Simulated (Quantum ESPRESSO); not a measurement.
## InHO2 (Pmn2_1): the In K absorption edge

Aim: the near-edge shape at the In K edge of InHO2 (Pmn2_1), and what the core hole does to it.

Calculated with Quantum ESPRESSO 7.5; X-ray absorption near-edge structure, plane-wave PAW LDA, one-electron final states by a Lanczos continued fraction.

Report form: the programs' logs are mostly left out.

**1. Set-up**

The structure is orthorhombic, space group Pmn2_1 (No. 31). Conventional cell: a = 3.270 Å, b = 4.560 Å, c = 5.260 Å, α = 90.00°, β = 90.00°, γ = 90.00°. Nearest to In lie 6 O at 2.14 to 2.22 Å. O has 1 H at 1.47 Å and 3 In at 2.14 Å nearest. Nearest to O lie 1 H at 1.08 Å and 3 In at 2.20 to 2.22 Å. Nearest to H lie 1 O at 1.08 Å. Farther neighbours and most contacts between anions are not listed.

**2. Ground state of the crystal**

A plain self-consistent run shows whether there is a gap, which decides the set-up of the core-hole run.

scf.in reads:

```
&control
   calculation='scf', prefix='x', pseudo_dir='../pp', outdir='tmp', tprnfor=.true.
/
&system
   ibrav=0, nat=8, ntyp=4, nbnd=32
   ecutwfc=47, ecutrho=360
   occupations='smearing', smearing='mv', degauss=0.015
/
&electrons
   conv_thr=8.0e-08, electron_maxstep=120
   mixing_beta=0.5
/
ATOMIC_SPECIES
In3 1.0 In.lda-dn-kjpaw.UPF
In 1.0 In.lda-dn-kjpaw.UPF
O 1.0 O.lda-n-kjpaw.UPF
H 1.0 H.lda-n-kjpaw.UPF
CELL_PARAMETERS angstrom
  3.27000000 0.00000000 0.00000000
  0.00000000 4.56000000 0.00000000
  0.00000000 0.00000000 5.26000000
ATOMIC_POSITIONS crystal
In3  0.50000000 0.26438000 0.50000000
In   0.00000000 0.73562000 0.00000000
O    0.50000000 0.47800000 0.13800000
O    0.00000000 0.52200000 0.63800000
O    0.50000000 0.01800000 0.86400000
O    0.00000000 0.98200000 0.36400000
H    0.50000000 0.21300000 0.98000000
H    0.00000000 0.78700000 0.48000000
K_POINTS automatic
8 6 5 0 0 0
```

In.lda-dn-kjpaw.ld1.in reads:

```
&input
   title='In', zed=49., rel=1, iswitch=3, dft='PZ',
   config='[Kr] 5s2 5p1 4d10'
/
&inputp
   file_pseudopw='In.lda-dn-kjpaw.UPF', author='',
   lpaw=.true.,
   pseudotype=3,
   lloc=-1,
   rcloc=1.9,
   which_augfun='PSQ',
   rmatch_augfun_nc=.true.,
   nlcc=.true.,
   new_core_ps=.true.,
   rcore=1.2,
   tm=.true.,
   lgipaw_reconstruction=.true., use_paw_as_gipaw=.true.
/
6
5S  1  0  2.00  0.00  1.80  2.00  0.0
5S  1  0  0.00  3.00  1.80  2.00  0.0
5P  2  1  1.00  0.00  1.90  2.50  0.0
5P  2  1  0.00  6.00  1.90  2.50  0.0
4D  3  2 10.00  0.00  1.40  1.70  0.0
4D  3  2  0.00  5.00  1.40  1.70  0.0
```

O.lda-n-kjpaw.ld1.in reads:

```
&input
   title='O', zed=8., rel=1, iswitch=3, dft='PZ',
   config='[He] 2s2 2p4'
/
&inputp
   file_pseudopw='O.lda-n-kjpaw.UPF', author='',
   lpaw=.true.,
   pseudotype=3,
   lloc=-1,
   rcloc=1.1,
   which_augfun='PSQ',
   rmatch_augfun_nc=.true.,
   nlcc=.true.,
   new_core_ps=.true.,
   rcore=0.7,
   tm=.true.,
   lgipaw_reconstruction=.true., use_paw_as_gipaw=.true.
/
4
2S  1  0  2.00  0.00  1.00  1.30  0.0
2S  1  0  0.00  1.00  1.00  1.30  0.0
2P  2  1  4.00  0.00  0.90  1.35  0.0
2P  2  1  0.00  0.05  0.90  1.35  0.0
```

H.lda-n-kjpaw.ld1.in reads:

```
&input
   title='H', zed=1., rel=1, iswitch=3, dft='PZ',
   config='1s1 2p-2'
/
&inputp
   file_pseudopw='H.lda-n-kjpaw.UPF', author='',
   lpaw=.true.,
   pseudotype=3,
   lloc=1,
   which_augfun='PSQ',
   rmatch_augfun_nc=.true.,
   tm=.true.,
   lgipaw_reconstruction=.true., use_paw_as_gipaw=.true.
/
3
1S  1  0  1.00  0.00  0.80  1.00  0.0
1S  1  0  0.00  0.05  0.80  1.00  0.0
2P  2  1 -1.00  0.05  0.75  0.75  0.0
```

Run with:

```sh
$ OMP_NUM_THREADS=1 mpirun --oversubscribe --bind-to none -np 4 pw.x -nk 4 -in scf.in > scf.out
```

It took 34 s on 4 MPI ranks of Intel Xeon Platinum 8488C (Sapphire Rapids), shared host; peak memory 0.16 GiB.

Absorbing atoms carry a label of their own (element plus a letter or digit), as the spectrum program needs them as separate species.

The mesh shows a gap of 2.02 eV, so the hole is first treated in a charged cell, without the excited electron.

**3. Spectrum without a core hole, In atom 1**

This cheap baseline ignores the attraction of the hole: it shows the absorber's empty states as they are in the ground state.

The absorber has 3 O at 2.14 Å, 2 O at 2.20 Å and 1 O at 2.22 Å (distorted octahedral, site symmetry m).

xspectra.in reads:

```
&input_xspectra
   calculation='xanes_dipole', edge='K'
   prefix='x', outdir='tmp', xiabs=1, xe0=8.3139
   xonly_plot=.false., x_save_file='xanes.sav'
   xniter=3000, xcheck_conv=20, xerror=0.005
   xcoordcrys=.false., xepsilon(1)=1, xepsilon(2)=0, xepsilon(3)=0
/
&plot
   xnepoint=501, xemin=-10, xemax=70, terminator=.true., cut_occ_states=.true.
   xgamma=0.4
/
&pseudos
   filecore='../In.wfc'
/
&cut_occ
   cut_desmooth=0.1, cut_stepl=0.05, cut_stepu=0.05, cut_ierror=1e-5
/
6 4 4 0 0 0
```

Run with:

```sh
$ OMP_NUM_THREADS=1 mpirun --oversubscribe --bind-to none -np 4 xspectra.x -nk 4 -in xspectra.in > xspectra.out
```

Elapsed: 76 s, on 4 MPI ranks; peak memory 0.12 GiB; 5 min of CPU time.

The core hole lives too briefly for so narrow a line (tabulated full width 7.9 eV). The run keeps xgamma small, and the tables are broadened afterwards: Lorentzian half width 3.96 eV (not a setting of the program: the run's 0.4 eV curve was folded afterwards with a further Lorentzian).

The In K spectrum, In atom 1, no core hole (energy from the lowest empty level; intensity scaled to a mean of 1 over the first 20 eV; folded afterwards to Lorentzian half width 3.96 eV; the points at xe0, where the cut of filled states can leave a spike, are interpolated; polarised curves are means over the symmetry-equivalent atoms):

```
E (eV)  isotropic  ε ∥ x  ε ∥ y  ε ∥ z
  -2.0       0.23   0.21   0.24   0.23
  -1.5       0.24   0.23   0.26   0.25
  -1.0       0.26   0.25   0.28   0.27
  -0.5       0.29   0.27   0.30   0.29
   0.0       0.31   0.29   0.33   0.31
   0.5       0.34   0.31   0.36   0.34
   1.0       0.37   0.34   0.39   0.37
   1.5       0.40   0.37   0.43   0.41
   2.0       0.44   0.41   0.48   0.45
   2.5       0.49   0.44   0.53   0.49
   3.0       0.54   0.49   0.58   0.54
   3.5       0.59   0.54   0.64   0.60
   4.0       0.65   0.59   0.71   0.66
   4.5       0.72   0.65   0.77   0.73
   5.0       0.78   0.71   0.84   0.80
   5.5       0.85   0.78   0.91   0.87
   6.0       0.92   0.85   0.98   0.94
   6.5       1.00   0.93   1.04   1.02
   7.0       1.07   1.01   1.10   1.09
   7.5       1.13   1.09   1.15   1.16
   8.0       1.20   1.18   1.20   1.22
   8.5       1.26   1.26   1.24   1.27
   9.0       1.31   1.33   1.28   1.31
   9.5       1.35   1.40   1.31   1.33
  10.0       1.37   1.45   1.33   1.34
  10.5       1.39   1.49   1.34   1.34
  11.0       1.39   1.51   1.34   1.34
  11.5       1.39   1.51   1.33   1.32
  12.0       1.37   1.49   1.31   1.31
  12.5       1.34   1.45   1.28   1.29
  13.0       1.31   1.40   1.26   1.28
  13.5       1.28   1.35   1.22   1.26
  14.0       1.24   1.29   1.19   1.24
  14.5       1.21   1.24   1.16   1.22
  15.0       1.17   1.19   1.13   1.20
  15.5       1.14   1.14   1.11   1.18
  16.0       1.12   1.11   1.08   1.16
  16.5       1.09   1.07   1.06   1.14
  17.0       1.07   1.05   1.04   1.12
  17.5       1.05   1.03   1.03   1.10
  18.0       1.04   1.02   1.01   1.08
  18.5       1.02   1.01   1.00   1.06
  19.0       1.01   1.00   0.99   1.04
  19.5       1.00   1.00   0.98   1.02
  20.0       0.99   0.99   0.97   1.00
  20.5       0.98   0.99   0.96   0.98
  21.0       0.97   0.98   0.96   0.96
  21.5       0.96   0.98   0.96   0.95
  22.0       0.95   0.97   0.96   0.93
  22.5       0.95   0.97   0.96   0.92
  23.0       0.94   0.96   0.96   0.91
  23.5       0.94   0.96   0.96   0.90
  24.0       0.94   0.95   0.96   0.89
  24.5       0.93   0.95   0.96   0.89
  25.0       0.93   0.95   0.96   0.89
  25.5       0.93   0.95   0.97   0.89
  26.0       0.93   0.94   0.96   0.89
  26.5       0.93   0.94   0.96   0.89
  27.0       0.93   0.93   0.96   0.89
  27.5       0.92   0.92   0.95   0.89
  28.0       0.91   0.91   0.95   0.88
  28.5       0.90   0.89   0.94   0.88
  29.0       0.89   0.87   0.93   0.88
  29.5       0.88   0.86   0.92   0.88
  30.0       0.87   0.84   0.91   0.87
  30.5       0.87   0.83   0.90   0.87
  31.0       0.86   0.82   0.89   0.87
  31.5       0.85   0.82   0.88   0.87
  32.0       0.85   0.81   0.87   0.86
```

Main maxima below 30 eV (height): 10.9 eV (1.39). A K edge sees empty p states on the absorber.

**4. Supercell without a hole, the energy reference**

The photon energy needs a difference of total energies, so the cell and mesh of the coming hole run are first run without a hole.

scf.in reads:

```
&control
   calculation='scf', prefix='x', pseudo_dir='../pp', outdir='tmp', tprnfor=.true.
/
&system
   ibrav=0, nat=16, ntyp=3, nbnd=56
   ecutwfc=47, ecutrho=360
   occupations='fixed'
/
&electrons
   conv_thr=1.6e-07, electron_maxstep=120
   mixing_beta=0.5
/
ATOMIC_SPECIES
In 1.0 In.lda-dn-kjpaw.UPF
O 1.0 O.lda-n-kjpaw.UPF
H 1.0 H.lda-n-kjpaw.UPF
CELL_PARAMETERS angstrom
  -3.27000000 4.56000000 0.00000000
  -3.27000000 -4.56000000 0.00000000
  3.27000000 0.00000000 5.26000000
ATOMIC_POSITIONS crystal
In   0.13219000 0.86781000 0.50000000
In   0.63219000 0.36781000 0.50000000
In   0.36781000 0.63219000 0.00000000
In   0.86781000 0.13219000 0.00000000
O    0.05800000 0.58000000 0.13800000
O    0.55800000 0.08000000 0.13800000
O    0.58000000 0.05800000 0.63800000
O    0.08000000 0.55800000 0.63800000
O    0.19100000 0.17300000 0.86400000
O    0.69100000 0.67300000 0.86400000
O    0.67300000 0.69100000 0.36400000
O    0.17300000 0.19100000 0.36400000
H    0.34650000 0.13350000 0.98000000
H    0.84650000 0.63350000 0.98000000
H    0.63350000 0.84650000 0.48000000
H    0.13350000 0.34650000 0.48000000
K_POINTS automatic
4 4 4 0 0 0
```

Run with:

```sh
$ OMP_NUM_THREADS=1 mpirun --oversubscribe --bind-to none -np 4 pw.x -nk 4 -in scf.in > scf.out
```

Run time: 74 s. Hardware: 4 MPI ranks; peak memory 0.26 GiB; 4.9 min of CPU time.

Reference energy: -655992.316 eV with the cores included.

**5. The atom with a core hole**

The final state has one core electron fewer, so a PAW data set is made for an atom with that hole.

In.lda-dn-kjpaw-1sch.ld1.in reads:

```
&input
   title='In', zed=49., rel=1, iswitch=3, dft='PZ',
   config='1s1 2s2 2p6 3s2 3p6 3d10 4s2 4p6 5s2 5p2 4d10'
/
&inputp
   file_pseudopw='In.lda-dn-kjpaw-1sch.UPF', author='',
   lpaw=.true.,
   pseudotype=3,
   lloc=-1,
   rcloc=1.9,
   which_augfun='PSQ',
   rmatch_augfun_nc=.true.,
   nlcc=.true.,
   new_core_ps=.true.,
   rcore=1.2,
   tm=.true.,
   zval=14,
   lgipaw_reconstruction=.true., use_paw_as_gipaw=.true.
/
6
5S  1  0  2.00  0.00  1.80  2.00  0.0
5S  1  0  0.00  3.00  1.80  2.00  0.0
5P  2  1  2.00  0.00  1.90  2.50  0.0
5P  2  1  0.00  6.00  1.90  2.50  0.0
4D  3  2  10.00  0.00  1.40  1.70  0.0
4D  3  2  0.00  5.00  1.40  1.70  0.0
```

Run with:

```sh
$ ld1.x < In.lda-dn-kjpaw-1sch.ld1.in > In.lda-dn-kjpaw-1sch.ld1.out
```

Run time: 1.1 s. Hardware: 1 MPI rank; peak memory 0.13 GiB.

Removing the core electron and adding it to the valence shell costs the free atom 28025.9 eV.

**6. Supercell with FCH, In atom 1**

The holes are 5.6 Å apart. The excited electron is left out and a uniform background balances the charge.

scf.in: that of step 4 with these lines changed.

```diff
@@ -4,5 +4,6 @@
 &system
-   ibrav=0, nat=16, ntyp=3, nbnd=56
+   ibrav=0, nat=16, ntyp=4, nbnd=56
    ecutwfc=47, ecutrho=360
    occupations='fixed'
+   tot_charge=1
 /
@@ -13,2 +14,3 @@
 ATOMIC_SPECIES
+In0 1.0 In.lda-dn-kjpaw-1sch.UPF
 In 1.0 In.lda-dn-kjpaw.UPF
@@ -21,3 +23,3 @@
 ATOMIC_POSITIONS crystal
-In   0.13219000 0.86781000 0.50000000
+In0  0.13219000 0.86781000 0.50000000
 In   0.63219000 0.36781000 0.50000000
```

Run with:

```sh
$ OMP_NUM_THREADS=1 mpirun --oversubscribe --bind-to none -np 4 pw.x -nk 4 -in scf.in > scf.out
```

It took 84 s on 4 MPI ranks; peak memory 0.26 GiB; 5.5 min of CPU time.

Energy with the hole: -627977.272 eV, cores included.

**7. Spectrum with FCH, In atom 1**

The Lanczos recursion gives the spectrum without computing empty bands; each polarisation needs a run of its own on the full k mesh. xe0 is set between filled and empty states, and states below it are cut. The file of filecore holds the core orbital, taken from the hole-free data set.

xspectra.in: that of step 3 with these lines changed.

```diff
@@ -2,3 +2,3 @@
    calculation='xanes_dipole', edge='K'
-   prefix='x', outdir='tmp', xiabs=1, xe0=8.3139
+   prefix='x', outdir='tmp', xiabs=1, xe0=8.2565
    xonly_plot=.false., x_save_file='xanes.sav'
@@ -17,2 +17,2 @@
 /
-6 4 4 0 0 0
+4 4 4 0 0 0
```

xspectra_1.in, as its differences from xspectra.in of step 7:

```diff
@@ -5,3 +5,3 @@
    xniter=3000, xcheck_conv=20, xerror=0.005
-   xcoordcrys=.false., xepsilon(1)=1, xepsilon(2)=0, xepsilon(3)=0
+   xcoordcrys=.false., xepsilon(1)=0, xepsilon(2)=1, xepsilon(3)=0
 /
```

xspectra_2.in, as its differences from xspectra_1.in of step 7:

```diff
@@ -5,3 +5,3 @@
    xniter=3000, xcheck_conv=20, xerror=0.005
-   xcoordcrys=.false., xepsilon(1)=0, xepsilon(2)=1, xepsilon(3)=0
+   xcoordcrys=.false., xepsilon(1)=0, xepsilon(2)=0, xepsilon(3)=1
 /
```

Run with:

```sh
$ OMP_NUM_THREADS=1 mpirun --oversubscribe --bind-to none -np 4 xspectra.x -nk 4 -in xspectra.in > xspectra.out
```

Wall time 4.4 min (4 MPI ranks); peak memory 0.19 GiB; 18 min of CPU time.

The In K spectrum, In atom 1, full core hole (charged cell) (energy from the lowest empty level; intensity scaled to a mean of 1 over the first 20 eV; folded afterwards to Lorentzian half width 3.96 eV; the points at xe0, where the cut of filled states can leave a spike, are interpolated; polarised curves are means over the symmetry-equivalent atoms):

```
E (eV)  isotropic  ε ∥ x  ε ∥ y  ε ∥ z
  -2.0       0.28   0.26   0.30   0.29
  -1.5       0.31   0.28   0.33   0.31
  -1.0       0.34   0.31   0.36   0.34
  -0.5       0.37   0.34   0.39   0.37
   0.0       0.40   0.37   0.44   0.41
   0.5       0.45   0.41   0.48   0.45
   1.0       0.49   0.45   0.54   0.50
   1.5       0.55   0.49   0.60   0.56
   2.0       0.61   0.55   0.66   0.62
   2.5       0.68   0.61   0.74   0.69
   3.0       0.75   0.68   0.82   0.76
   3.5       0.84   0.75   0.91   0.85
   4.0       0.92   0.83   1.00   0.94
   4.5       1.01   0.92   1.08   1.03
   5.0       1.10   1.01   1.16   1.12
   5.5       1.18   1.10   1.23   1.20
   6.0       1.25   1.19   1.28   1.28
   6.5       1.31   1.28   1.32   1.34
   7.0       1.36   1.35   1.34   1.38
   7.5       1.39   1.42   1.35   1.41
   8.0       1.41   1.47   1.35   1.41
   8.5       1.41   1.50   1.34   1.40
   9.0       1.40   1.51   1.33   1.38
   9.5       1.38   1.50   1.31   1.34
  10.0       1.35   1.48   1.28   1.30
  10.5       1.31   1.44   1.25   1.26
  11.0       1.27   1.39   1.21   1.21
  11.5       1.22   1.33   1.17   1.17
  12.0       1.17   1.26   1.12   1.13
  12.5       1.12   1.19   1.08   1.10
  13.0       1.08   1.13   1.04   1.06
  13.5       1.03   1.06   1.00   1.03
  14.0       0.99   1.01   0.96   1.01
  14.5       0.96   0.96   0.93   0.98
  15.0       0.92   0.91   0.90   0.96
  15.5       0.90   0.88   0.88   0.94
  16.0       0.87   0.85   0.86   0.92
  16.5       0.85   0.83   0.84   0.89
  17.0       0.84   0.81   0.82   0.87
  17.5       0.82   0.79   0.81   0.86
  18.0       0.81   0.78   0.80   0.84
  18.5       0.79   0.78   0.79   0.82
  19.0       0.78   0.77   0.78   0.80
  19.5       0.77   0.77   0.77   0.78
  20.0       0.76   0.76   0.76   0.76
  20.5       0.75   0.76   0.75   0.75
  21.0       0.74   0.75   0.75   0.73
  21.5       0.74   0.75   0.74   0.72
  22.0       0.73   0.74   0.74   0.71
  22.5       0.72   0.73   0.74   0.70
  23.0       0.72   0.72   0.74   0.69
  23.5       0.71   0.72   0.74   0.68
  24.0       0.71   0.71   0.74   0.68
  24.5       0.70   0.70   0.74   0.67
  25.0       0.70   0.70   0.73   0.67
  25.5       0.70   0.69   0.73   0.67
  26.0       0.69   0.69   0.72   0.66
  26.5       0.69   0.68   0.72   0.66
  27.0       0.68   0.68   0.71   0.66
  27.5       0.68   0.67   0.70   0.66
  28.0       0.67   0.66   0.70   0.65
  28.5       0.66   0.65   0.69   0.65
  29.0       0.66   0.64   0.68   0.65
  29.5       0.65   0.63   0.67   0.65
  30.0       0.65   0.62   0.67   0.65
  30.5       0.64   0.62   0.66   0.65
  31.0       0.64   0.62   0.66   0.65
  31.5       0.64   0.62   0.66   0.65
  32.0       0.64   0.62   0.66   0.65
```

Main maxima below 30 eV (height): 8.3 eV (1.41). 

[end of part 1 of 2]

[Logs are printed without paths, hosts, clocks, repeated set-up lines and the standing remarks that a program may print on its own settings, such as how far it seeks lower states.]

[Hosts, paths, dates, database ids (printed as entryN), source tags and the programs' standing remarks are cut or masked in the printed files.]

[Lists of maxima count a maximum above −3 eV only where it reaches 4 % of the highest in the window and stands out from its surroundings by 2 % of it (1.5 % where it reaches 55 %); shoulders and weaker maxima are passed over, and of the rest the first, up to two pre-edge ones and the few strongest are named.]
